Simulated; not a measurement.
**Optical spectrum of TiO2 (model structure), level by level**

How far do the settings move the optical read-outs of TiO2 (model structure)? The cell was made here by substitution or stacking, whether or not such a phase is known. The cell given below was relaxed beforehand with the program.

Main program and level: unnamed code; DFT, PBE, plane-wave PAW, default files, scalar-relativistic, independent-particle optical response without local fields.

### 1. The structure

The cell holds 3 atoms: 1 Ti and 2 O. Cell: a = 2.989 Å, b = 2.989 Å, c = 28.414 Å, α = 90.0°, β = 90.0°, γ = 120.0°. All S replaced by O in a single layer of TiS2. Vacuum lies along c.

### 2. Spectrum

The spectrum is a sum over vertical transitions between filled and empty bands at the fixed density, so many empty bands are needed.

File input.yaml:

```yaml
crystal:
  lattice:
    - [2.9891944467, 0.0, 0.0]
    - [-1.4945972233, 2.5887183277, 0.0]
    - [0.0, 0.0, 28.4144892136]
  atoms:
    - { symbol: Ti, position: [0.0, 0.0, 0.3316529792] }
    - { symbol: O, position: [0.3333333333, 0.6666666667, 0.2976892038] }
    - { symbol: O, position: [0.6666666667, 0.3333333333, 0.3656167546] }
  periodic: [true, true, false]
kpoints:
  mp_grid: { grid: [10, 10, 1] }
scf:
  occupations: { method: fixed }
hamiltonian:
  xc: pbe
  pseudopotentials: { kind: paw }
output:
  optics:
    e_range: [0, 20]
    de: 0.05
    sigma: 0.1
    nscf_kmesh: { grid: [18, 18, 1] }
    bands: { spectra_wanted_up_to: 20 }
```

Run with:

```
$ dft run input.yaml --threads 4 --pin off --max-ram 8192MiB --backend cpu --events-out ev --progress --plain --runs-dir out
```

Numbers of over 12 decimals in the logs are rounded to 6 here.

The log of the run:

```text
[...]
Crystal: 3 atoms, lattice volume = 219.877 Å³
Basis set: ecut = 420 eV, 4199 PW (Γ)
Bands: 16, of which v1, the nominal top of the filled ones, is band 12 counted from 1 (11 counted from 0)
[...]
Space group: P-3m1 (ITA 164), of the structure as read, at distance tolerance 6.0e-5 Å
k-points: 14 of 100
[...]
preconditioner: auto → none  [insulator: Δε(μ)=2.705 eV  Ē_g=9.918 eV  n_scr=16 (ndim 8)  ℏωp=10.0 eV  f_vac=0.825  ε∞_Penn≈2.0]
[...]
SCF 1 converged in 10 iterations: F = -3638.318487 eV  dr2 = 2.09e-12
[...]
SCF converged after 10 iterations
Free energy (F): -3638.318487 eV
[...]
Fermi energy:    -8.301187 eV
[...]
(head of the table of spectra)
# eps_inf(xx yy zz) = 2.018423 2.018423 1.541634
# eps_inf_bands = all
# eps_inf_summed_bands(xx yy zz) = 2.000835 2.000835 1.522706
# eps_inf_completed(xx yy zz) = 2.018423 2.018423 1.541634
# k_sum = mesh_cells
# eps2_relative_error = 0.0009
# eps_inf_relative_error = 0.0045
# f_sum_n_eff(xx yy zz) = 13.241976 13.241976 12.992114 of n_electrons = 24.000000
# f_sum_n_eff_momentum_only(xx yy zz) = 11.239613 11.239613 11.177301
# n_bands = 61
# n_bands_set_by = photon_energy
# valid_up_to_ev = 26.722974
# evaluated_top_ev = 88.200000
# all_electron_strengths = true
# band_completion = completed
# lanczos_steps = 6
# wanted_up_to_ev = 20.000000
# change_inside_cells = 0.0007 (estimated)
```

Elapsed: 18 s, on 4 threads of Intel Xeon 6975P-C (Granite Rapids), shared host; peak memory 1.1 GiB.

This step gave:

| Property | Result |
| --- | --- |
| static polarisability along x | 2.303 Å |
| onset (0.5 % absorbance, or the direct gap if higher) | 2.891 eV |
| strongest absorbance peak | 7.161 eV |
| peak absorbance | 18.14 % |
| least direct gap on the mesh | 2.891 eV |
| bands summed | 61 |
| spectra valid up to | 26.72 eV |
| program's estimate of the k-sum error in Im epsilon | 0.09 % |
| electrons in the f-sum | 13.24 |

The absorbance of the free sheet, E ∥ x or y has structure finer than the step of the table below, so its rows give means over 0.5 eV, whole bins alone (the curve runs from 0 to 20 eV). Peaks (eV: height): 3.70: 7.12, 4.40: 12.9, 5.50: 9.51, 6.05: 16.6, 7.15: 18.1, 7.95: 15.8, 9.75: 8.50.

Table of absorbance of the free sheet, E ∥ x or y by photon energy; means over each step:

```csv
photon energy (eV),"absorbance of the free sheet, E ∥ x or y (%)"
2.0,0
2.5,0.00472
3.0,2.66
3.5,6.04
4.0,5.63
4.5,10.1
5.0,6.99
5.5,6.93
6.0,10.8
6.5,13.0
7.0,16.4
7.5,10.8
8.0,10.9
8.5,4.57
9.0,4.29
9.5,4.45
10.0,3.73
10.5,1.14
11.0,0.971
11.5,1.09
12.0,1.22
12.5,1.41
13.0,1.70
13.5,2.15
14.0,2.54
14.5,3.02
15.0,3.88
15.5,3.95
16.0,4.23
16.5,4.74
17.0,4.37
17.5,5.28
18.0,5.53
18.5,5.25
19.0,6.31
19.5,5.09
```

### 3. Scissors of 0.8 eV

The gap is opened by hand; the transitions move up and the static response falls.

input.yaml: that of step 2 with these lines changed.

```diff
@@ -22,2 +22,3 @@
     sigma: 0.1
+    scissors: 0.8
     nscf_kmesh: { grid: [18, 18, 1] }
```

The log of the run:

```text
[...]
Crystal: 3 atoms, lattice volume = 219.877 Å³
Basis set: ecut = 420 eV, 4199 PW (Γ)
Bands: 16, of which v1, the nominal top of the filled ones, is band 12 counted from 1 (11 counted from 0)
[...]
k-points: 14 of 100
[...]
SCF 1 converged in 10 iterations: F = -3638.318487 eV  dr2 = 2.09e-12
[...]
SCF converged after 10 iterations
Free energy (F): -3638.318487 eV
[...]
Fermi energy:    -8.301187 eV
[...]
(head of the table of spectra)
# eps_inf(xx yy zz) = 1.890432 1.890432 1.487845
# eps_inf_bands = all
# eps_inf_summed_bands(xx yy zz) = 1.871999 1.871999 1.467581
# eps_inf_completed(xx yy zz) = 1.890432 1.890432 1.487845
# k_sum = mesh_cells
# eps2_relative_error = 0.0009
# eps_inf_relative_error = 0.0043
# f_sum_n_eff(xx yy zz) = 13.072712 13.072712 12.752535 of n_electrons = 24.000000
# f_sum_n_eff_momentum_only(xx yy zz) = 11.096640 11.096640 10.998747
# n_bands = 58
# n_bands_set_by = photon_energy
# valid_up_to_ev = 26.347505
# evaluated_top_ev = 88.600000
# all_electron_strengths = true
# band_completion = completed
# lanczos_steps = 7
# wanted_up_to_ev = 20.000000
# change_inside_cells = 0.0008 (estimated)
```

The job ended after 15 s (4 threads; peak memory 1.1 GiB).

Numbers from this step:

* static polarisability along x: 2.013 Å
* onset (0.5 % absorbance, or the direct gap if higher): 3.691 eV
* strongest absorbance peak: 7.960 eV
* peak absorbance: 19.71 %
* least direct gap on the mesh: 3.691 eV
* bands summed: 58
* spectra valid up to: 26.35 eV
* electrons in the f-sum: 13.07

The absorbance of the free sheet has structure finer than the step of the table below, so its rows give means over 0.5 eV, whole bins alone (the curve runs from 0 to 20 eV). Peaks (eV: height): base run 3.70: 7.12, 4.40: 12.9, 5.50: 9.51, 6.05: 16.6, 7.15: 18.1, 7.95: 15.8, 9.75: 8.50; scissors of 0.8 eV 4.50: 8.52, 5.20: 14.8, 6.30: 10.7, 6.85: 18.3, 7.95: 19.7, 8.75: 17.1, 10.55: 9.13.

The runs together. Table of absorbance of the free sheet by photon energy; means over each step:

```csv
photon energy (eV),base run (%),scissors of 0.8 eV (%)
2.0,0,0
2.5,0.00472,0
3.0,2.66,0
3.5,6.04,0.546
4.0,5.63,5.54
4.5,10.1,7.10
5.0,6.99,9.66
5.5,6.93,9.20
6.0,10.8,7.82
6.5,13.0,7.47
7.0,16.4,15.1
7.5,10.8,15.2
8.0,10.9,17.4
8.5,4.57,11.1
9.0,4.29,8.42
9.5,4.45,5.58
10.0,3.73,3.68
10.5,1.14,5.81
11.0,0.971,2.22
11.5,1.09,0.945
12.0,1.22,1.17
12.5,1.41,1.19
13.0,1.70,1.35
13.5,2.15,1.64
14.0,2.54,1.93
14.5,3.02,2.47
15.0,3.88,2.86
15.5,3.95,3.57
16.0,4.23,4.11
16.5,4.74,4.29
17.0,4.37,4.52
17.5,5.28,4.89
18.0,5.53,4.97
18.5,5.25,5.60
19.0,6.31,5.72
19.5,5.09,5.86
```

The static polarisability goes from 2.30 to 2.01 Å, the least direct gap goes from 2.89 to 3.69 eV, the onset goes from 2.89 to 3.69 eV and the strongest peak goes from 7.16 to 7.96 eV, at about the same cost.

### 4. Functional PBEsol

The cell stays as it is, so only the potential changes with the functional.

This step: DFT, PBEsol, plane-wave PAW, default files, scalar-relativistic, independent-particle optical response without local fields.

input.yaml: that of step 3 with these lines changed.

```diff
@@ -15,3 +15,3 @@
 hamiltonian:
-  xc: pbe
+  xc: pbesol
   pseudopotentials: { kind: paw }
@@ -22,3 +22,2 @@
     sigma: 0.1
-    scissors: 0.8
     nscf_kmesh: { grid: [18, 18, 1] }
```

The log of the run:

```text
[...]
Crystal: 3 atoms, lattice volume = 219.877 Å³
Basis set: ecut = 420 eV, 4199 PW (Γ)
Bands: 16, of which v1, the nominal top of the filled ones, is band 12 counted from 1 (11 counted from 0)
[...]
k-points: 14 of 100
[...]
SCF 1 converged in 11 iterations: F = -3599.396152 eV  dr2 = 4.89e-12
[...]
SCF converged after 11 iterations
Free energy (F): -3599.396152 eV
[...]
Fermi energy:    -8.350378 eV
[...]
(head of the table of spectra)
# eps_inf(xx yy zz) = 2.032136 2.032136 1.543772
# eps_inf_bands = all
# eps_inf_summed_bands(xx yy zz) = 2.014805 2.014805 1.525130
# eps_inf_completed(xx yy zz) = 2.032136 2.032136 1.543772
# k_sum = mesh_cells
# eps2_relative_error = 0.0008
# eps_inf_relative_error = 0.0045
# f_sum_n_eff(xx yy zz) = 13.314050 13.314050 13.072990 of n_electrons = 24.000000
# f_sum_n_eff_momentum_only(xx yy zz) = 11.335443 11.335443 11.274983
# n_bands = 61
# n_bands_set_by = photon_energy
# valid_up_to_ev = 26.753042
# evaluated_top_ev = 88.000000
# all_electron_strengths = true
# band_completion = completed
# lanczos_steps = 6
# wanted_up_to_ev = 20.000000
# change_inside_cells = 0.0007 (estimated)
```

Wall time 14 s (4 threads); peak memory 1.1 GiB.

This step gave:

| Quantity | Value |
| --- | --- |
| static polarisability along x | 2.334 Å |
| onset (0.5 % absorbance, or the direct gap if higher) | 2.865 eV |
| strongest absorbance peak | 7.213 eV |
| peak absorbance | 17.94 % |
| least direct gap on the mesh | 2.865 eV |
| bands summed | 61 |
| spectra valid up to | 26.75 eV |
| program's estimate of the k-sum error in Im epsilon | 0.08 % |
| electrons in the f-sum | 13.31 |

The absorbance of the free sheet has structure finer than the step of the table below, so its rows give means over 1 eV, whole bins alone (the curve runs from 0 to 20 eV). Peaks (eV: height): base run 3.7: 7.12, 4.4: 12.9, 5.5: 9.51, 6.0: 16.6, 7.2: 18.1, 8.0: 15.8, 9.8: 8.50; functional PBEsol 4.4: 13.0, 5.5: 9.44, 6.1: 16.5, 7.2: 17.9, 8.1: 16.1, 9.8: 8.48, 18.9: 7.19.

The runs together. Absorbance of the free sheet against photon energy; means over each step:

```csv
photon energy (eV),base run (%),functional PBEsol (%)
2,0,0
3,2.72,2.87
4,7.43,7.56
5,7.28,7.22
6,10.3,10.2
7,14.7,14.8
8,8.68,8.99
9,4.22,4.34
10,3.63,3.86
11,0.983,1.06
12,1.21,1.23
13,1.72,1.72
14,2.57,2.68
15,3.70,3.87
16,4.25,4.30
17,4.75,4.86
18,5.42,5.49
19,5.57,5.72
```

The static polarisability goes from 2.30 to 2.33 Å, the least direct gap goes from 2.89 to 2.87 eV, the onset goes from 2.89 to 2.87 eV and the strongest peak goes from 7.16 to 7.21 eV, in 75 % of the base run's time.

### 5. Runs side by side

Times are for 4 threads of Intel Xeon 6975P-C (Granite Rapids), shared host. The runs compared:

```csv
no.,run,static polarisability along x (Å),"onset (0.5 % absorbance, or the direct gap if higher) (eV)",strongest absorbance peak (eV),time,memory (GiB)
1,spectrum,2.303,2.891,7.161,18 s,1.1
2,scissors of 0.8 eV,2.013,3.691,7.960,15 s,1.1
3,functional PBEsol,2.334,2.865,7.213,14 s,1.1
```

### 6. Results

```yaml
static_polarisability_along_x: 2.30 Å
onset_0p5_absorbance_or_the_direct_gap_if_higher: 2.89 eV
strongest_absorbance_peak: 7.16 eV
peak_absorbance: 18.1 %
```

In words: The static polarisability moves most in “scissors of 0.8 eV” (-13 %) and “functional PBEsol” (+1 %). Lines 0.1 eV wide carry a tail of absorption under the direct gap, past the threshold already at 2.82 eV. Across the runs of step 5 the static polarisability along x runs from 2.01 Å (scissors of 0.8 eV) to 2.33 Å (functional PBEsol). Excitons and phonon-assisted transitions are missing, and so are local fields; PBE gaps are as a rule too small, which pulls the onset down and the polarisability up. In the base run ε includes the program's bounded estimate of what the bands above those summed add. In the base run the cell is 28.4 Å high, and the in-plane polarisability is (ε − 1) times that height over 4π; a run in another cell uses its own height.

[Logs are printed without paths, hosts, clocks, repeated set-up lines and the standing remarks that a program may print on its own settings, such as how far it seeks lower states.]

[Hosts, paths, dates, database ids (printed as entryN), source tags and the programs' standing remarks are cut or masked in the printed files.]
